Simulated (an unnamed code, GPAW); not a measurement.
# BiAs (model structure): optical spectrum from first principles

Aim: the dielectric function of BiAs (model structure), and the optical constants that follow from it. The structure is a model built here, which may or may not match a known phase. It was built so: All Sb replaced by Bi in the R-3m structure of SbAs. The cell is first relaxed with the unnamed code.

Calculated with GPAW 26.7.0; DFT, revPBE, plane-wave PAW (GPAW data sets), scalar-relativistic, RPA, optical limit.

Most raw output is cut from this account.

### Step 1. The structure

Symmetry: R-3m, No. 166, trigonal system. Conventional cell: a = 4.152 Å, b = 4.152 Å, c = 11.177 Å, α = 90.00°, β = 90.00°, γ = 120.00°. Bi has 6 As at 3.04 Å nearest. As has 6 Bi at 3.04 Å nearest. All Sb replaced by Bi in the R-3m structure of SbAs. Farther neighbours are not listed.

Structure file:

```cif
data_structure
_symmetry_space_group_name_H-M 'P 1'
_symmetry_Int_Tables_number 1
_cell_length_a 4.4303
_cell_length_b 4.4303
_cell_length_c 4.4303
_cell_angle_alpha 55.885
_cell_angle_beta 55.885
_cell_angle_gamma 55.885
_cell_volume 55.62
loop_
_atom_site_label
_atom_site_type_symbol
_atom_site_fract_x
_atom_site_fract_y
_atom_site_fract_z
_atom_site_occupancy
Bi1 Bi 0.50000 0.50000 0.50000 1
As2 As 0.00000 0.00000 0.00000 1
```

### Step 2. Relaxation

Spectra hang on bond lengths, so the cell is first brought to its minimum.

This step: DFT, revPBE, plane-wave PAW, default files, scalar-relativistic, relaxation (unnamed code).

input.yaml reads:

```yaml
crystal:
  lattice:
    - [2.07594099, 1.19854509, 3.7257438]
    - [-2.07594099, 1.19854509, 3.7257438]
    - [0.0, -2.39709018, 3.7257438]
  atoms:
    - { symbol: Bi, position: [0.5, 0.5, 0.5] }
    - { symbol: As, position: [0.0, 0.0, 0.0] }
kpoints:
  mp_grid: { grid: [7, 7, 7] }
scf:
  occupations: { method: fermi_dirac, width: 0.05 }
hamiltonian:
  xc: revpbe
output:
  forces: true
  stress: true
relax:
  f_tol: 0.02
  max_steps: 50
  cell: {}
```

The run is started by

```
$ dft run input.yaml --threads 1 --pin off --max-ram 4096MiB --backend cpu --events-out ev --progress --plain --runs-dir out
```

Elapsed: 9.6 s, on 1 thread of Arm Neoverse V2, shared host; peak memory 0.36 GiB.

Relaxation path:

```tsv
step	energy less that of the first step (eV)	largest force component (eV/Å)	pressure (GPa)	volume (Å³)
1	0.0000	0.0000	0.01	55.62
2	-0.0518	0.0000	-0.06	55.84
3	-0.0532	0.0000	0.09	55.70
4	-0.0539	0.0000	0.00	55.79
5*	-0.0540	0.0000	0.00	55.79
```

Relaxation steps marked * repeat the geometry before them on a plane-wave basis chosen anew for their cell, so energy and pressure can jump there.

The run keeps the 12 symmetry operations that it works with, so distortions that break them were not tested.

```tsv
cell as run	before	after	change
a (Å)	4.430	4.288	-3.2 %
b (Å)	4.430	4.288	-3.2 %
c (Å)	4.430	4.288	-3.2 %
α (°)	55.88	60.03	+7.4 %
β (°)	55.88	60.03	+7.4 %
γ (°)	55.88	60.03	+7.4 %
volume (Å³/atom)	27.81	27.90	+0.3 %
```

Final coordinates:

```xyz
2
Lattice="2.1451 1.2384 3.5003 -2.1451 1.2384 3.5003 0.0000 -2.4769 3.5003" Properties=species:S:1:pos:R:3 pbc="T T T"
Bi    0.0000    0.0000    5.2505
As    0.0000    0.0000    0.0000
```

The relaxation ends with a pressure of 0.00 GPa.

### Step 3. Ground state

First the ground state: is it a metal or has it a gap?

This step: DFT, revPBE, plane-wave PAW (GPAW data sets), scalar-relativistic, ground state (GPAW 26.7.0).

gs.py reads:

```python
from ase import Atoms
from ase.dft.bandgap import bandgap
from gpaw import GPAW, PW, FermiDirac

atoms = Atoms(['Bi', 'As'],
              cell=[[2.14505115, 1.23844586, 3.50030790],
                    [-2.14505115, 1.23844586, 3.50030790],
                    [0.00000000, -2.47689172, 3.50030790]],
              scaled_positions=[[0.50000000, 0.50000000, 0.50000000],
                                [1.00000000, 1.00000000, 1.00000000]],
              pbc=[True, True, True])
atoms.calc = GPAW(mode=PW(500), xc='revPBE', kpts={'size': (6, 6, 6), 'gamma': True},
                  occupations=FermiDirac(0.05), maxiter=150, txt='gs.txt')
print('energy (eV)', atoms.get_potential_energy())
print('Fermi level (eV)', atoms.calc.get_fermi_level())
print('valence electrons', atoms.calc.get_number_of_electrons())
print('gap (eV)', bandgap(atoms.calc, output=None)[0])
print('direct gap (eV)', bandgap(atoms.calc, direct=True, output=None)[0])
atoms.calc.write('gs.gpw')
```

The run is started by

```
$ OMP_NUM_THREADS=1 python gs.py
```

This step gave:

* energy: -8.643 eV
* Fermi energy: 6.481 eV
* electrons: 20

The gap, 0.10 eV, is so small that the occupations stay smeared, and the carriers that the smearing makes get a Drude term.

### Step 4. Bands for the response

At the fixed density, many empty bands are solved on the mesh of the response, since the spectrum sums over them.

This step: DFT, revPBE, plane-wave PAW (GPAW data sets), scalar-relativistic, bands at fixed density (GPAW 26.7.0).

nscf.py reads:

```python
from ase.dft.bandgap import bandgap
from gpaw import GPAW, FermiDirac

calc = GPAW('gs.gpw').fixed_density(kpts={'size': (12, 12, 12), 'gamma': True}, nbands=44, convergence={'bands': 38},
                                    occupations=FermiDirac(0.05), txt='nscf.txt')
print('gap (eV)', bandgap(calc, output=None)[0])
print('direct gap (eV)', bandgap(calc, direct=True, output=None)[0])
print('top band over the Fermi level (eV)', min(calc.get_eigenvalues(kpt=k)[37] for k in range(len(calc.get_ibz_k_points()))) - calc.get_fermi_level())
calc.write('full.gpw', mode='all')
```

The run is started by

```
$ OMP_NUM_THREADS=1 python nscf.py
```

### Step 5. Dielectric function, RPA

Transitions between filled and empty bands, summed over the zone, give the optical response, so mesh, band count and broadening shape it.

The induced potential is part of this response.

This step: DFT, revPBE, plane-wave PAW (GPAW data sets), scalar-relativistic, RPA, optical limit (GPAW 26.7.0).

df.py reads:

```python
from gpaw.response.df import DielectricFunction

df = DielectricFunction('full.gpw', frequencies={'type': 'nonlinear', 'domega0': 0.03, 'omega2': 8},
                        ecut=50,
                        eta=0.2,
                        nbands=38,
                        rate=0.03,
                        txt='df.txt')
for direction in ['x', 'z']:
    df.get_dielectric_function(xc='RPA', direction=direction, filename=f'df_{direction}.csv')
```

The run is started by

```
$ OMP_NUM_THREADS=1 python df.py
```

This step gave:

```
centre of weight of the strongest loss peak in the window : 16.53 eV
```

Some rows of df_x.csv (energy; Re and Im without local fields; Re and Im with them):

```text
0.000000, 3320.754805, 0.000000, 3305.384385, 0.000000
0.651243, 47.739904, 323.708013, 53.828059, 306.900414
1.347938, -83.577309, 54.824082, -82.323681, 56.578194
2.095014, -34.909120, 14.199583, -34.876366, 14.900763
2.898142, -16.704788, 4.332400, -17.095583, 4.463816
3.763875, -8.137365, 2.054941, -8.628137, 2.064505
4.699832, -3.297494, 1.381789, -4.025311, 1.259336
5.714917, 0.317910, 2.765938, -0.768913, 1.957635
6.819608, -1.868119, 5.867214, -1.127760, 4.389770
8.026317, -2.852084, 2.456242, -2.482392, 2.283936
9.349861, -2.045733, 1.657602, -1.722318, 1.545862
10.808071, -1.250663, 1.031918, -1.036024, 0.946358
12.422601, -0.787690, 0.636137, -0.642065, 0.607502
14.220012, -0.290721, 0.544436, -0.107347, 0.398853
16.233242, -0.074975, 0.372000, 0.174615, 0.334758
18.503643, 0.143052, 0.144298, 0.161860, 0.262231
21.083856, 0.438012, 0.105823, 0.443968, 0.136260
24.041937, 0.608883, 0.311779, 0.660633, 0.261962
27.467452, 0.564268, 0.213547, 0.625876, 0.242462
```

The Im ε has structure finer than the step of the table below, so its rows give means over 1 eV, whole bins alone (the curve runs from 0.305 to 28.4 eV). Peaks (eV: height): E ∥ x 0.7: 308; E ∥ z 0.7: 307.

Sum at mesh points, not converged in k. Im ε against photon energy; means over each step:

```tsv
photon energy (eV)	E ∥ x	E ∥ z
1	172	171
2	18.1	18.1
3	4.28	4.28
4	1.78	1.78
5	1.31	1.31
6	2.75	2.77
7	4.22	4.22
8	2.71	2.71
9	1.65	1.65
10	1.09	1.09
11	0.870	0.871
12	0.727	0.728
13	0.572	0.572
14	0.438	0.439
15	0.372	0.372
16	0.358	0.359
17	0.455	0.456
18	0.319	0.318
19	0.201	0.202
20	0.171	0.171
21	0.144	0.145
22	0.122	0.122
23	0.140	0.140
24	0.245	0.245
25	0.245	0.245
26	0.239	0.239
27	0.244	0.245
```

Values under 1 per cm are given as 1; sum at mesh points, not converged in k. Table of absorption coefficient by photon energy:

```tsv
photon energy (eV)	E ∥ x (1/cm)	E ∥ z (1/cm)
1.01	1.2e6	1.2e6
1.99	1.3e6	1.3e6
3.02	1.2e6	1.2e6
3.98	1.1e6	1.1e6
4.98	8.9e5	8.9e5
6.02	6.9e5	6.9e5
6.99	1.2e6	1.2e6
8.03	1.4e6	1.4e6
9.02	1.3e6	1.3e6
10.03	1.2e6	1.2e6
11.03	1.2e6	1.2e6
12.02	1.1e6	1.1e6
13.00	9.0e5	9.0e5
14.04	8.0e5	8.0e5
14.96	7.2e5	7.2e5
16.03	5.6e5	5.6e5
16.96	7.0e5	7.0e5
18.05	5.6e5	5.6e5
18.97	3.4e5	3.4e5
20.06	2.6e5	2.6e5
20.95	2.3e5	2.3e5
22.02	1.8e5	1.8e5
23.01	1.8e5	1.8e5
24.04	3.9e5	3.9e5
24.97	3.9e5	3.9e5
25.94	3.7e5	3.7e5
26.95	4.1e5	4.1e5
28.00	3.7e5	3.8e5
```

The loss function −Im 1/ε at q → 0 has structure finer than the step of the table below, so its rows give means over 1 eV, whole bins alone (the curve runs from 0.305 to 28.4 eV). Peaks (eV: height): E ∥ x 14.2: 2.34, 15.1: 3.20, 18.5: 2.76; E ∥ z 14.2: 2.34, 15.1: 3.20, 18.5: 2.75.

Sum at mesh points, not converged in k. Table of loss function −Im 1/ε at q → 0 by energy loss; means over each step:

```tsv
energy loss (eV)	E ∥ x	E ∥ z
1	0.00440	0.00441
2	0.00928	0.00931
3	0.0153	0.0154
4	0.0325	0.0327
5	0.160	0.162
6	0.361	0.361
7	0.209	0.209
8	0.203	0.203
9	0.262	0.262
10	0.372	0.373
11	0.521	0.522
12	0.772	0.773
13	1.17	1.17
14	1.79	1.79
15	2.58	2.58
16	2.45	2.44
17	1.88	1.88
18	2.58	2.58
19	1.98	1.98
20	1.09	1.09
21	0.680	0.681
22	0.414	0.414
23	0.317	0.317
24	0.486	0.485
25	0.524	0.523
26	0.501	0.500
27	0.530	0.531
```

The Im ε, E ∥ x has structure finer than the step of the table below, so its rows give means over 1 eV, whole bins alone (the curve runs from 0.305 to 28.4 eV). Peaks (eV: height): without local fields 0.7: 324; with local fields 0.7: 308.

Sum at mesh points, not converged in k. The Im ε, E ∥ x by photon energy; means over each step:

```tsv
photon energy (eV)	without local fields	with local fields
1	175	172
2	17.5	18.1
3	4.15	4.28
4	1.79	1.78
5	1.56	1.31
6	4.09	2.75
7	5.40	4.22
8	2.87	2.71
9	1.77	1.65
10	1.24	1.09
11	0.990	0.870
12	0.845	0.727
13	0.672	0.572
14	0.501	0.438
15	0.422	0.372
16	0.384	0.358
17	0.277	0.455
18	0.185	0.319
19	0.125	0.201
20	0.117	0.171
21	0.113	0.144
22	0.104	0.122
23	0.141	0.140
24	0.290	0.245
25	0.255	0.245
26	0.231	0.239
27	0.222	0.244
```

Sum at mesh points, not converged in k. The reflectivity at normal incidence by photon energy; read off at these points:

```tsv
photon energy (eV)	E ∥ x (%)	E ∥ z (%)
1.0	87.4	87.4
2.0	87.9	87.9
2.7	89.4	89.4
3.0	89.0	88.9
4.0	86.0	85.9
5.0	71.2	70.9
6.0	22.2	22.0
7.0	39.0	39.1
8.0	53.6	53.6
9.0	51.8	51.7
9.6	55.9	55.8
10.0	48.8	48.7
11.0	47.9	47.8
12.0	36.3	36.3
12.4	45.9	45.9
13.0	34.3	34.2
13.7	42.3	42.2
14.0	36.9	36.9
14.8	33.7	33.6
15.0	30.8	30.7
16.0	17.5	17.4
17.0	11.6	11.6
18.0	14.8	14.8
19.0	10.4	10.3
20.0	6.31	6.31
21.0	4.34	4.33
22.0	2.64	2.64
23.0	1.31	1.31
24.0	1.58	1.58
25.0	1.79	1.79
26.0	1.56	1.56
27.0	1.79	1.79
28.0	1.71	1.71
```

Optical constants at common wavelengths, from n + ik = √ε:

```tsv
wavelength (nm)	n x	k x	R (%) x	1/α x	n z	k z	R (%) z	1/α z
1064	4.38	10.928	88.2	7.7 nm	4.38	10.916	88.2	7.8 nm
800	2.13	8.266	89.1	7.7 nm	2.13	8.258	89.1	7.7 nm
633	1.38	6.358	88.0	7.9 nm	1.38	6.351	88.0	7.9 nm
532	0.88	5.408	89.2	7.8 nm	0.88	5.402	89.2	7.8 nm
365	0.38	3.416	88.7	8.5 nm	0.38	3.411	88.7	8.5 nm
308	0.32	2.697	85.9	9.1 nm	0.32	2.692	85.8	9.1 nm
248	0.35	1.743	71.2	11 nm	0.35	1.737	71.0	11 nm
```

In reflection the computed colour is near white: x = 0.311, y = 0.329, luminous reflectivity 89 %.

### Step 6. Outcome

```json
{
  "centre of weight of the strongest loss peak in the window, first axis": "16.5 eV"
}
```

**Reading.** At this level (revPBE, RPA) BiAs is a semimetal or has a tiny gap, with few carriers whose number hangs on mesh and smearing,. The mesh is too coarse to trust the carriers' weight, the reflectivity or the colour to better than tens of per cent. The cell grew by 0.3 % in volume. In reflection the computed colour is near white: x = 0.311, y = 0.329, luminous reflectivity 89 %. The carriers' damping of 0.03 eV is typed, not computed; it shapes the response at the lowest energies. Spin-orbit coupling is left out although heavy atoms are present. The curves end at 28 eV, about where the summed bands run out. The gap is so small that the smearing puts carriers across it; at a true gap they would be absent, and excitons are missing too. GPAW's carrier term has the form −ωp²/(ω + i·rate)², which damps like twice the rate and fails at low energy, so the curves leave the lowest energies out. The sum runs over mesh points 0.15 Å⁻¹ apart with no interpolation, so peaks are partly noise of the mesh, and the Drude plasma energy, a sum over the Fermi surface, isn't converged.

[Machine, clock and banner lines and Python warnings are left out of the logs.]

[Logs are printed without paths, hosts, clocks, repeated set-up lines and the standing remarks that a program may print on its own settings, such as how far it seeks lower states.]

[Hosts, paths, dates, database ids (printed as entryN), source tags and the programs' standing remarks are cut or masked in the printed files.]
